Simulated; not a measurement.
# The GaP/InP superlattice along [001]: levels across the interface

Aim: core levels and layer-resolved states across the GaP/InP superlattice along [001]. Spin–orbit coupling is left out of the bands throughout.

Method: DFT, LDA, plane-wave PAW, scalar-relativistic; PAW set soft_1.

Report form: the programs' logs are mostly left out.

## 1. The starting structure

The cell holds 16 atoms: 4 Ga, 8 P and 4 In. Its edges and angles: a = 4.144 Å, b = 4.144 Å, c = 21.720 Å, α = 90.0°, β = 90.0°, γ = 90.0°. It derives from GaP and InP. How the cell was made: superlattice; lower half GaP; upper half InP; 8 atomic planes a side; in-plane lattice 5.861 Å as the cubic edge; in-plane lattice (Å): 5.861. The structure's axis is c.

## 2. Relaxing the atoms

Atoms near a foreign or missing neighbour move off the ideal sites, so they are relaxed first.

input.yaml reads:

```yaml
crystal:
  lattice:
    - [4.1443528445, 0.0, 0.0]
    - [0.0, 4.1443528445, 0.0]
    - [0.0, 0.0, 21.7199]
  atoms:
    - { symbol: Ga, position: [0.0, 0.0, 0.0] }
    - { symbol: P, position: [0.5, 0.0, 0.0575388238] }
    - { symbol: Ga, position: [0.5, 0.5, 0.1150776477] }
    - { symbol: P, position: [0.0, 0.5, 0.1726164715] }
    - { symbol: Ga, position: [0.0, 0.0, 0.2301552954] }
    - { symbol: P, position: [0.5, 0.0, 0.2876941192] }
    - { symbol: Ga, position: [0.5, 0.5, 0.3452329431] }
    - { symbol: P, position: [0.0, 0.5, 0.4027717669] }
    - { symbol: In, position: [0.0, 0.0, 0.4603105907] }
    - { symbol: P, position: [0.5, 0.0, 0.5277717669] }
    - { symbol: In, position: [0.5, 0.5, 0.5952329431] }
    - { symbol: P, position: [0.0, 0.5, 0.6626941192] }
    - { symbol: In, position: [0.0, 0.0, 0.7301552954] }
    - { symbol: P, position: [0.5, 0.0, 0.7976164715] }
    - { symbol: In, position: [0.5, 0.5, 0.8650776477] }
    - { symbol: P, position: [0.0, 0.5, 0.9325388238] }
kpoints:
  mp_grid: { grid: [6, 6, 2] }
scf:
  occupations: { method: fermi_dirac, width: 0.02 }
  n_extra_bands: 16
hamiltonian:
  xc: lda
  pseudopotentials: { kind: paw, paw: { folder: soft_1 }, xc_functional: pbe }
output:
  forces: true
relax:
  f_tol: 0.03
  max_steps: 40
  cell: { fix: [a, b, angles] }
```

Command:

```sh
dft run input.yaml --threads 4 --pin off --max-ram 11264MiB --backend cpu --events-out ev --progress --plain --runs-dir out
```

The job ended after 92 s (4 threads of Arm Neoverse V2, shared host; peak memory 1.3 GiB; 6 min of CPU time).

The steps of the relaxation:

| step | energy less that of the first step (eV) | largest force component (eV/Å) | pressure (GPa) | volume (Å³) |
| --- | --- | --- | --- | --- |
| 1 | 0.0000 | 1.3411 | -3.61 | 373.05 |
| 2 | -0.2906 | 0.3089 | -2.95 | 367.17 |
| 3 | -0.3068 | 0.0114 | -3.09 | 367.97 |
| 4* | -0.3062 | 0.0115 | -3.09 | 367.97 |

Relaxation steps marked * repeat the geometry before them on a plane-wave basis chosen anew for their cell, so energy and pressure can jump there.

The run keeps the 4 symmetry operations that it works with, so distortions that break them were not tested.

| cell as run | before | after | change |
| --- | --- | --- | --- |
| a (Å) | 4.144 | 4.144 | +0.0 % |
| b (Å) | 4.144 | 4.144 | +0.0 % |
| c (Å) | 21.720 | 21.424 | -1.4 % |
| volume (Å³/atom) | 23.32 | 23.00 | -1.4 % |

The atoms that moved most (Å, as changes of fractional coordinates times the final cell):

| atom | dx | dy | dz | length |
| --- | --- | --- | --- | --- |
| P16 | 0.000 | 0.000 | 0.117 | 0.117 |
| P8 | 0.000 | 0.000 | -0.116 | 0.116 |
| In13 | 0.000 | 0.000 | 0.111 | 0.111 |
| P14 | 0.000 | 0.000 | 0.111 | 0.111 |
| Ga3 | 0.000 | 0.000 | -0.110 | 0.110 |
| In15 | 0.000 | 0.000 | 0.110 | 0.110 |
| P12 | 0.000 | 0.000 | 0.110 | 0.110 |
| P2 | 0.000 | 0.000 | -0.110 | 0.110 |

This step gave:

```yaml
free_energy: -42468.5706 eV
fermi_energy: 7.054 eV
gap_by_band_count: 0.4103 eV
symmetry_operations: 4
pressure: -3.094 GPa
```

The relaxation ends with a largest force component of 0.011 eV/Å.

## 3. Layer-resolved bands, DOS and potential

The main run: states along the in-plane path, weighed by the side they lie on, with the projected DOS and the planar potential.

input.yaml reads:

```yaml
crystal:
  lattice:
    - [4.1443528445, 0.0, 0.0]
    - [0.0, 4.1443528445, 0.0]
    - [0.0, 0.0, 21.4236353414]
  atoms:
    - { symbol: Ga, position: [0.0, 0.0, -0.0050451324] }
    - { symbol: P, position: [0.5, 0.0, 0.0524221081] }
    - { symbol: Ga, position: [0.5, 0.5, 0.1099208262] }
    - { symbol: P, position: [0.0, 0.5, 0.167516323] }
    - { symbol: Ga, position: [0.0, 0.0, 0.2250771329] }
    - { symbol: P, position: [0.5, 0.0, 0.2825930423] }
    - { symbol: Ga, position: [0.5, 0.5, 0.3401994252] }
    - { symbol: P, position: [0.0, 0.5, 0.3973486822] }
    - { symbol: In, position: [0.0, 0.0, 0.4652353467] }
    - { symbol: P, position: [0.5, 0.0, 0.5327370011] }
    - { symbol: In, position: [0.5, 0.5, 0.600260008] }
    - { symbol: P, position: [0.0, 0.5, 0.6678413802] }
    - { symbol: In, position: [0.0, 0.0, 0.7353549823] }
    - { symbol: P, position: [0.5, 0.0, 0.8028068125] }
    - { symbol: In, position: [0.5, 0.5, 0.8702265288] }
    - { symbol: P, position: [0.0, 0.5, 0.9379902587] }
kpoints:
  mp_grid: { grid: [6, 6, 2] }
scf:
  occupations: { method: fermi_dirac, width: 0.02 }
  n_extra_bands: 19
hamiltonian:
  xc: lda
  pseudopotentials: { kind: paw, paw: { folder: soft_1 }, xc_functional: pbe }
output:
  forces: true
  stress: true
  write_potential: true
  volumetric_format: []
  dos:
    projected: true
    de: 0.05
    e_range: [-30, 12]
    nscf_kmesh: { grid: [10, 10, 2] }
    method: { smearing: { sigma: 0.1, scheme: gaussian } }
  eigenstates:
    kpoints:
      - [0.5, 0.5, 0.0]
      - [0.46428571, 0.46428571, 0.0]
      - [0.42857143, 0.42857143, 0.0]
      - [0.39285714, 0.39285714, 0.0]
      - [0.35714286, 0.35714286, 0.0]
      - [0.32142857, 0.32142857, 0.0]
      # [... 26 more points ...]
      - [0.5, 0.4, 0.0]
      - [0.5, 0.45, 0.0]
    e_range: [-8.0, 6.0]
    unfold:
      supercell_matrix: [[1, 0, 0], [0, 1, 0], [0, 0, 1]]
      layers: { axis: 3, edges: [0.11262, 0.29016, 0.60269, 0.79016] }
```

Wall time 3 min (4 threads); peak memory 1.9 GiB; 12 min of CPU time.

Numbers from this step:

```
gap on the k-mesh                              : 0.4102 eV
zero of energy                                 : valence-band maximum
share of occupied states in no projected shell : 0.0023 of the occupied states in the window
```

A(k,E), total over k along the path and E. Zero: valence-band maximum.

Ten even steps from '0' (0.1 eV⁻¹) to '9' (10.9 eV⁻¹), each cell a mean:
```
01332245643233333465322233675346310
44335657665544444432000001134421344
65445465776533333321111112224543356
33543322256555454443332222454466533
33221100013443334543333343320012333
11000000000333333333343222100000011
00000000000023332110001121000000000
00000000000112321100000000000000000
00000000123443334433211110000000000
00000013543335554344555443210000000
00001355323543333335667656655210000
11247754433346665543344687655664211
68885333235654445433344423555569986
99644333455444444554321122356544689
54433334454334443232211000002344445
11122333421221012212211000000011111
00000122122100000121121100000000000
00012222211112221112112222222110000
22333322222111011222233344444444322
33233222211111111112233333334432233
23332211000000000000001111111234432
32110000000000000000000000000000123
```
Columns: k along the path (Å⁻¹) from 0 to 2.59; rows upwards: E (eV) from -7.5 to 4.06.

A(k,E), GaP middle over k along the path and E. Zero: valence-band maximum.

Ten even steps from '0' (0.03 eV⁻¹) to '9' (2.50 eV⁻¹), each cell a mean:
```
01232245532112222354423334464234210
33224557544443334423000000123311233
54333344864322222221000000124432235
22332211265332222221111111353344422
22111000015322223433222333310001122
00000000001432223334443222100000000
00000000000145454210001221000000000
00000000000112321100000000000000000
00000000122222222322100000000000000
00000012432224443223333222210000000
00001244223432322223444322344210000
11236633322234444332234798433553211
56664222123443234332345324643347765
66533221233334444554321111255322566
65322223355445554332210000002444456
11233334421221012212110000000012111
00000012111000000110110000000000000
00000121110111111111112111110000000
00001221111110001121211222221100000
00123222221110001112344433445531100
34543321000000000000011222222356643
44211000000000000000000000000001244
```
Columns: k along the path (Å⁻¹) from 0 to 2.59; rows upwards: E (eV) from -7.5 to 4.06.

A(k,E), InP middle over k along the path and E. Zero: valence-band maximum.

Values in eV⁻¹, 12 rows by 16 columns, each cell a mean:
```
0.52 0.70 0.82 0.95 1.12 0.79 0.75 0.90 1.00 0.42 0.32 0.44 1.03 0.80 0.79 0.54
1.03 0.97 0.98 0.94 1.14 1.18 0.96 0.94 0.55 0.46 0.47 0.50 0.78 1.07 0.93 1.01
0.70 0.58 0.33 0.16 0.24 0.75 0.98 0.90 0.77 0.67 0.60 0.55 0.33 0.30 0.58 0.70
0.10 0.08 0.07 0.06 0.09 0.18 0.38 0.26 0.15 0.15 0.18 0.18 0.07 0.06 0.08 0.10
0.06 0.06 0.07 0.13 0.37 0.68 0.78 0.74 0.61 0.40 0.23 0.20 0.10 0.07 0.06 0.06
0.10 0.14 0.40 0.82 0.86 0.85 0.83 0.77 0.84 1.17 1.39 1.30 0.88 0.35 0.13 0.10
0.88 1.19 1.10 0.82 0.87 1.14 1.27 1.20 0.87 0.62 0.66 0.74 1.10 1.27 1.27 0.89
1.56 1.11 0.91 0.93 0.95 0.53 0.44 0.51 0.70 0.50 0.32 0.38 0.52 0.89 1.09 1.55
0.20 0.29 0.44 0.54 0.36 0.33 0.21 0.31 0.37 0.45 0.24 0.11 0.12 0.15 0.21 0.19
0.20 0.43 0.62 0.48 0.38 0.32 0.33 0.32 0.39 0.48 0.64 0.67 0.71 0.63 0.33 0.19
1.06 0.85 0.53 0.35 0.28 0.20 0.18 0.20 0.29 0.46 0.61 0.69 0.66 0.72 0.99 1.07
0.10 0.08 0.06 0.04 0.04 0.03 0.03 0.03 0.04 0.05 0.07 0.08 0.07 0.07 0.08 0.10
```
Columns: k along the path (Å⁻¹) from 0 to 2.59; rows upwards: E (eV) from -7.5 to 4.06.

Peaks of A(k,E) at the labelled points: for each region the eleven nearest the zero at most, each over 6 % of that point's highest, less those above the energy where the solved bands run out; weight and spread sum the levels within three half widths or 0.3 eV, so near peaks share levels. Peaks of the spectral function, the first 40 of 84 rows:

| point | weight on | E (eV) | A (1/eV) | weight near the peak | rms spread of levels (eV) |
| --- | --- | --- | --- | --- | --- |
| M | total | -7.06 | 5.71 | 4 | 0.084 |
| M | total | -6.04 | 6.468 | 4 | 0.041 |
| M | total | -3.42 | 8.279 | 12 | 0.238 |
| M | total | -2.94 | 14.39 | 16 | 0.36 |
| M | total | -2.46 | 8.264 | 12 | 0.243 |
| M | total | 1.58 | 4.089 | 4 | 0.226 |
| M | total | 2.02 | 4.437 | 4 | 0.226 |
| M | total | 2.8 | 8.38 | 8 | 0.173 |
| M | total | 3.08 | 8.282 | 8 | 0.173 |
| M | GaP middle | -7.08 | 2.087 | 1.53 | 0.084 |
| M | GaP middle | -3.44 | 2.278 | 2.202 | 0.251 |
| M | GaP middle | -2.94 | 1.87 | 3.091 | 0.427 |
| M | GaP middle | -2.44 | 1.658 | 1.768 | 0.258 |
| M | GaP middle | 1.6 | 0.58 | 0.58 | 0.225 |
| M | GaP middle | 2.02 | 0.694 | 0.58 | 0.225 |
| M | GaP middle | 2.8 | 1.505 | 1.397 | 0.169 |
| M | GaP middle | 3.08 | 1.432 | 1.397 | 0.169 |
| M | InP middle | -6.02 | 2.12 | 1.374 | 0.04 |
| M | InP middle | -2.92 | 3.326 | 2.766 | 0.26 |
| M | InP middle | 1.58 | 0.915 | 0.877 | 0.225 |
| M | InP middle | 2.02 | 0.914 | 0.877 | 0.225 |
| M | InP middle | 2.8 | 1.564 | 1.498 | 0.167 |
| M | InP middle | 3.06 | 1.609 | 1.498 | 0.167 |
| Γ | total | -2.92 | 5.208 | 6 | 0.336 |
| Γ | total | -2.52 | 5.232 | 6 | 0.367 |
| Γ | total | -1.88 | 8.05 | 6 | 0.129 |
| Γ | total | -0.94 | 6.873 | 4 | 0.064 |
| Γ | total | -0.26 | 4.978 | 3 | 0.132 |
| Γ | total | 0.48 | 5.268 | 5 | 0.348 |
| Γ | total | 1.1 | 4.562 | 5 | 0.395 |
| Γ | total | 1.68 | 4.802 | 6 | 0.394 |
| Γ | total | 2.24 | 6.277 | 7 | 0.368 |
| Γ | total | 2.92 | 4.484 | 5 | 0.346 |
| Γ | total | 3.26 | 5.011 | 7 | 0.376 |
| Γ | GaP middle | -3.36 | 2.02 | 1.666 | 0.207 |
| Γ | GaP middle | -2.54 | 0.792 | 0.944 | 0.387 |
| Γ | GaP middle | -1.9 | 1.317 | 1 | 0.137 |
| Γ | GaP middle | -0.98 | 1.351 | 0.782 | 0.058 |
| Γ | GaP middle | -0.24 | 0.727 | 0.384 | 0.138 |
| Γ | GaP middle | 0.46 | 1.74 | 1.277 | 0.182 |

The DOS has structure finer than the step of the table below, so its rows give means over 1 eV, whole bins alone (the curve runs from -16.8 to 3.78 eV). Peaks (eV: height): total -14.9: 159, -14.2: 128; P 3p -5.7: 5.01, -2.0: 9.75, -1.5: 9.36, 2.6: 4.06; P 3s -14.4: 1.34, -9.8: 6.59, 2.6: 1.69; Ga 4p -3.5: 1.98, -2.0: 1.99, 2.6: 1.84, 3.2: 1.64; In 5p -9.4: 1.58, -2.6: 1.86, -1.5: 1.67, 2.4: 2.34.

Table of DOS by E, zero at the valence-band maximum; means over each step; 7 of 9 lines; values in states/eV/cell:

| E (eV) | total | P 3p | P 3s | Ga 4p | In 5p | Ga 4s | In 5s |
| --- | --- | --- | --- | --- | --- | --- | --- |
| -16 | 0 | 0 | 0 | 0 | 0 | 0 | 0 |
| -15 | 43.3 | 0.107 | 0.298 | 0.0346 | 0.0303 | 0.00801 | 0.00613 |
| -14 | 36.7 | 0.244 | 0.227 | 0.0104 | 0.0450 | 0.00334 | 0.0103 |
| -13 | 3.4e-4 | 0 | 1.8e-4 | 1.1e-5 | 6.8e-6 | 1.3e-4 | 1.3e-5 |
| -12 | 1.18 | 0.0353 | 0.561 | 0.140 | 0.0416 | 0.295 | 0.0857 |
| -11 | 4.30 | 0.171 | 2.11 | 0.600 | 0.361 | 0.531 | 0.401 |
| -10 | 8.84 | 0.221 | 5.04 | 1.12 | 1.10 | 0.418 | 0.541 |
| -9 | 1.69 | 0.0145 | 1.07 | 0.101 | 0.350 | 0.0128 | 0.0362 |
| -8 | 0 | 0 | 0 | 0 | 0 | 0 | 0 |
| -7 | 1.67 | 0.734 | 0.0665 | 0.0791 | 0.0150 | 0.742 | 0.0158 |
| -6 | 7.84 | 3.49 | 0.448 | 0.413 | 0.309 | 1.46 | 1.64 |
| -5 | 3.60 | 1.63 | 0.452 | 0.156 | 0.191 | 0.363 | 0.760 |
| -4 | 4.47 | 2.47 | 0.296 | 0.846 | 0.343 | 0.196 | 0.271 |
| -3 | 10.4 | 6.39 | 0.290 | 1.59 | 1.52 | 0.220 | 0.260 |
| -2 | 12.1 | 8.30 | 0.183 | 1.50 | 1.63 | 0.128 | 0.163 |
| -1 | 7.26 | 5.55 | 0.0708 | 0.635 | 0.794 | 0.0474 | 0.0500 |
| 0 | 0.734 | 0.610 | 0.00669 | 0.0398 | 0.0488 | 0.0105 | 0.00223 |
| 1 | 1.69 | 0.389 | 0.242 | 0.421 | 0.0816 | 0.361 | 0.0821 |
| 2 | 8.42 | 1.97 | 1.23 | 1.21 | 1.37 | 0.917 | 0.989 |
| 3 | 9.38 | 2.54 | 1.03 | 1.42 | 1.36 | 0.774 | 1.10 |

Sums over each group's atoms; a table of it gives point samples, which can step over narrow peaks. Table of DOS of the group by E, zero at the valence-band maximum; 7 of 18 lines; values in states/eV:

| E (eV) | other atoms: P 3p | other atoms: P 3s | other atoms: Ga 4p | other atoms: In 5p | InP middle: P 3p | GaP middle: P 3p | other atoms: Ga 4s |
| --- | --- | --- | --- | --- | --- | --- | --- |
| -16 | 0 | 0 | 0 | 0 | 0 | 0 | 0 |
| -15 | 0.192 | 0.454 | 0.0854 | 0.0176 | 5.7e-6 | 0.0597 | 0.0185 |
| -14 | 0.0520 | 0.00522 | 0.00173 | 0.00363 | 0.0167 | 0 | 2.7e-4 |
| -13 | 0 | 0 | 0 | 0 | 0 | 0 | 0 |
| -12 | 0.0229 | 0.403 | 0.0934 | 0.0265 | 3.4e-4 | 0.00866 | 0.246 |
| -11 | 0.132 | 1.49 | 0.428 | 0.278 | 0.0142 | 0.0282 | 0.395 |
| -10 | 0.187 | 4.29 | 1.00 | 0.871 | 0.0351 | 0.0281 | 0.325 |
| -9 | 3.1e-4 | 0.0620 | 0.00687 | 0.0190 | 5.2e-5 | 3.4e-5 | 2.5e-4 |
| -8 | 0 | 0 | 0 | 0 | 0 | 0 | 0 |
| -7 | 0.450 | 0.0213 | 0.0133 | 0.00310 | 2.6e-5 | 0.171 | 0.502 |
| -6 | 2.92 | 0.291 | 0.286 | 0.203 | 0.480 | 0.302 | 1.11 |
| -5 | 0.983 | 0.282 | 0.109 | 0.117 | 0.195 | 0.123 | 0.215 |
| -4 | 1.75 | 0.260 | 0.655 | 0.182 | 0.165 | 0.499 | 0.168 |
| -3 | 4.76 | 0.179 | 1.25 | 1.08 | 0.819 | 0.642 | 0.153 |
| -2 | 6.87 | 0.131 | 1.35 | 1.28 | 1.19 | 1.23 | 0.0910 |
| -1 | 4.32 | 0.0455 | 0.478 | 0.597 | 0.797 | 0.632 | 0.0318 |
| 0 | 0.136 | 0.00150 | 0.00451 | 0.00890 | 0.0181 | 0.0250 | 5.4e-4 |
| 1 | 0.278 | 0.173 | 0.319 | 0.0523 | 0.00858 | 0.0886 | 0.293 |
| 2 | 1.27 | 0.930 | 0.874 | 0.996 | 0.185 | 0.269 | 0.634 |
| 3 | 1.54 | 0.662 | 0.877 | 0.805 | 0.219 | 0.229 | 0.447 |

Simulated valence spectra by photon energy, shown to 13 eV, since a deeper line would dwarf them at some energies; the 100 % can be that line's tail at the edge; this run's widths, added to any smearing of the DOS itself: Gaussian 0.15 eV, Lorentzian 0.1 eV plus 0.05 an eV of depth. Intensity against binding energy, zero at the valence-band maximum; values in % of the maximum within 13 eV:

| binding energy (eV) | 21.2 eV | 60 eV | 1486.7 eV | 5950 eV |
| --- | --- | --- | --- | --- |
| -1.0 | 1.17 | 1.11 | 1.27 | 1.10 |
| -0.5 | 1.81 | 1.32 | 1.50 | 1.33 |
| 0.0 | 5.46 | 2.34 | 2.37 | 2.09 |
| 0.5 | 27.0 | 7.98 | 7.15 | 6.27 |
| 1.0 | 62.6 | 16.3 | 15.3 | 14.9 |
| 1.5 | 89.4 | 22.0 | 22.1 | 24.2 |
| 2.0 | 99.3 | 23.1 | 24.9 | 29.2 |
| 2.5 | 92.7 | 21.5 | 25.5 | 33.8 |
| 3.0 | 75.4 | 17.5 | 22.2 | 31.1 |
| 3.5 | 65.1 | 15.6 | 21.2 | 31.2 |
| 4.0 | 31.6 | 9.59 | 14.5 | 24.0 |
| 4.5 | 17.2 | 7.87 | 13.5 | 27.2 |
| 5.0 | 19.4 | 9.17 | 16.8 | 37.1 |
| 5.5 | 29.1 | 12.7 | 25.2 | 62.0 |
| 6.0 | 33.4 | 14.2 | 29.8 | 75.7 |
| 6.5 | 23.2 | 11.2 | 22.7 | 52.0 |
| 7.0 | 8.88 | 6.94 | 12.1 | 23.4 |
| 7.5 | 3.48 | 5.62 | 8.04 | 10.9 |
| 8.0 | 2.62 | 6.24 | 8.60 | 10.0 |
| 8.5 | 3.24 | 7.96 | 11.5 | 13.7 |
| 9.0 | 7.16 | 13.0 | 21.4 | 29.6 |
| 9.5 | 19.5 | 26.2 | 49.3 | 77.4 |
| 10.0 | 24.2 | 31.0 | 61.0 | 99.7 |
| 10.5 | 18.7 | 28.0 | 52.6 | 84.0 |
| 11.0 | 11.2 | 26.5 | 44.0 | 63.7 |
| 11.5 | - | 29.0 | 40.9 | 49.0 |
| 12.0 | - | 36.9 | 43.9 | 39.1 |
| 12.5 | - | 55.5 | 58.5 | 38.6 |

Maxima picked by a test of local sharpness, so broad peaks and shoulders can be missing; peaks within 0.45 eV of a curve's cut are left out. Valence peaks, by row:

| photon energy (eV) | binding energy (eV) | height (% of the maximum within 13 eV) | main shell | its share (%) |
| --- | --- | --- | --- | --- |
| 21.2 | 9.9 | 24.51 | In 5p | 32.17 |
| 21.2 | 5.8 | 35.83 | P 3p | 80.37 |
| 21.2 | 2.05 | 100 | P 3p | 71.92 |
| 21.2 | 1.55 | 90.38 | P 3p | 75.31 |
| 60 | 14.3 | 941.5 | In 4d | 94.56 |
| 60 | 9.95 | 31.08 | In 4d | 49.29 |
| 60 | 5.8 | 14.93 | P 3p | 49.63 |
| 60 | 2 | 23.23 | P 3p | 79.85 |
| 60 | 1.5 | 22.18 | P 3p | 79.03 |
| 1487 | 14.3 | 904.9 | In 4d | 85.99 |
| 1487 | 9.95 | 61.26 | P 3s | 57.22 |
| 1487 | 5.85 | 31.11 | In 5s | 35.1 |
| 1487 | 2.55 | 25.53 | P 3p | 36.82 |
| 5950 | 14.3 | 512.9 | In 4d | 93.26 |
| 5950 | 9.95 | 100 | P 3s | 65.22 |
| 5950 | 5.85 | 80.61 | In 5s | 55.73 |
| 5950 | 3.4 | 32.27 | In 5p | 22.12 |
| 5950 | 2.6 | 34.48 | In 5p | 28.08 |

The planar mean, electrostatic potential oscillates, so the rows of the table below give means over windows of 1 Å about each position, cut where the curve ends. Its maxima inside the range that stand out by 2 % of the span (Å: eV): 2.4: 2.33, 4.8: 2.28, 7.3: 2.35, 9.2: -2.69, 10.7: -2.70, 12.1: -2.69, 13.7: -2.70, 15.0: -2.71, 16.5: -2.70, 17.9: -2.71, 19.5: -2.76. Its minima: 1.2: -4.36, 3.6: -4.36, 6.1: -4.36, 8.5: -4.19, 10.0: -4.39, 11.5: -3.96, 12.8: -4.37, 14.3: -3.97, 15.8: -4.39, 17.3: -3.96, 18.6: -4.39, 20.1: -4.19.

From the valence-band maximum. Table of planar mean, electrostatic potential by z; means over each step:

| z (Å) | planar mean, electrostatic potential (eV) |
| --- | --- |
| 0 | 0.230 |
| 1 | -3.91 |
| 2 | -0.0856 |
| 3 | -1.89 |
| 4 | -2.90 |
| 5 | 0.758 |
| 6 | -4.00 |
| 7 | 0.279 |
| 8 | -2.25 |
| 9 | -3.32 |
| 10 | -3.97 |
| 11 | -3.31 |
| 12 | -3.22 |
| 13 | -3.91 |
| 14 | -3.38 |
| 15 | -3.24 |
| 16 | -3.80 |
| 17 | -3.48 |
| 18 | -3.31 |
| 19 | -3.66 |
| 20 | -3.77 |
| 21 | -0.460 |

(Part 1 of 2 ends here.)

[Logs are printed without paths, hosts, clocks, repeated set-up lines and the standing remarks that a program may print on its own settings, such as how far it seeks lower states.]

[Hosts, paths, dates, database ids (printed as entryN), source tags and the programs' standing remarks are cut or masked in the printed files.]

[Maps of the electrostatic potential energy from the program leave out the sawtooth potential of an applied field or a dipole correction, so their vacuum need not be flat; work functions include it.]
